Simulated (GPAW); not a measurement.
The F K edge of atom 3 in TlF (P4/nmm), with 1 Tl at 2.43 Å and 4 Tl at 2.76 Å (5-fold, site symmetry 4mm), was computed in 2 ways: full core hole (charged cell) and no core hole. Program and functional: GPAW, LDA, without spin-orbit coupling, Gaussian full width 0.9 eV up to 4 eV, rising linearly to 3.5 eV at 25 eV; cells of 4 and 16 atoms (the run without a hole in the smaller).

Each run is counted from its own lowest empty level or Fermi level and scaled to a mean of 1 over its first 20 eV.

```
E (eV)  run 1  run 2
 -2.00   0.00   0.00
 -1.25   0.00   0.00
 -0.50   0.04   0.01
  0.25   0.42   0.24
  1.00   1.83   1.04
  1.75   1.42   1.27
  2.50   1.26   0.76
  3.25   1.64   1.61
  4.00   1.84   1.56
  4.75   2.08   1.03
  5.50   0.96   0.72
  6.25   0.53   0.32
  7.00   0.33   0.23
  7.75   0.33   0.33
  8.50   0.64   0.66
  9.25   0.72   0.88
 10.00   0.61   0.81
 10.75   0.67   0.77
 11.50   0.70   0.75
 12.25   0.67   0.82
 13.00   0.71   0.98
 13.75   0.76   1.12
 14.50   0.84   1.28
 15.25   1.03   1.48
 16.00   1.25   1.60
 16.75   1.29   1.55
 17.50   1.15   1.37
 18.25   1.03   1.22
 19.00   1.04   1.20
 19.75   1.11   1.25
 20.50   1.12   1.27
 21.25   1.03   1.22
 22.00   0.94   1.12
 22.75   0.88   1.03
 23.50   0.86   0.98
 24.25   0.86   1.00
 25.00   0.86   1.03
 25.75   0.87   1.05
 26.50   0.87   1.05
 27.25   0.89   1.06
 28.00   0.91   1.08
 28.75   0.92   1.09
 29.50   0.90   1.07
 30.25   0.86   1.02
 31.00   0.82   0.97
 31.75   0.78   0.94
```

Q: Which run is which?

Run 1: no core hole (area from −2 to 6 eV 8.7, main maxima 1.3 eV (2.05), 3.1 eV (1.65), 4.5 eV (2.24) and 16.5 eV (1.30)). Run 2: full core hole (charged cell) (area from −2 to 6 eV 6.2, main maxima 1.5 eV (1.38), 3.6 eV (1.96), 16.1 eV (1.61) and 20.4 eV (1.27)). With each curve scaled to its own mean, the area from −2 to 6 eV with the hole is 6.2 against 8.7, and the centre of weight from −1 to 20 eV moves by +1.5 eV (first and strongest maxima below 20 eV: 1.3 eV (2.05), 3.1 eV (1.65) and 4.5 eV (2.24) without the hole, 1.5 eV (1.38), 3.6 eV (1.96) and 16.1 eV (1.61) with it): the weight at the onset falls, probably as the absorber's own filled states drop away from the neighbours' empty ones and mix less with them.

What the underlying runs cost (GPAW, LDA, TlF, cutoff 500 eV), all on 4 MPI ranks of Arm Neoverse V2, shared host:

| run | atoms | k-mesh | spectrum's k-mesh | empty bands | core hole | wall time |
| --- | --- | --- | --- | --- | --- | --- |
| SCF | 4 | 7×7×4 | – | – | – | 8.6 s |
| core-level spectrum | 4 | 7×7×4 | 5×5×3 | 55 | – | 18 s |
| core-level spectrum | 16 | 3×3×3 | 3×3×3 | 211 | FCH | 5.9 min |

[Banner, clock and machine lines of the logs are left out without a mark of their own.]

[Logs are printed without paths, hosts, clocks, repeated set-up lines and the standing remarks that a program may print on its own settings, such as how far it seeks lower states.]

[Hosts, paths, dates, database ids (printed as entryN), source tags and the programs' standing remarks are cut or masked in the printed files.]

[Lists of maxima count a maximum above −3 eV only where it reaches 4 % of the highest in the window and stands out from its surroundings by 2 % of it (1.5 % where it reaches 55 %); shoulders and weaker maxima are passed over, and of the rest the first, up to two pre-edge ones and the few strongest are named.]
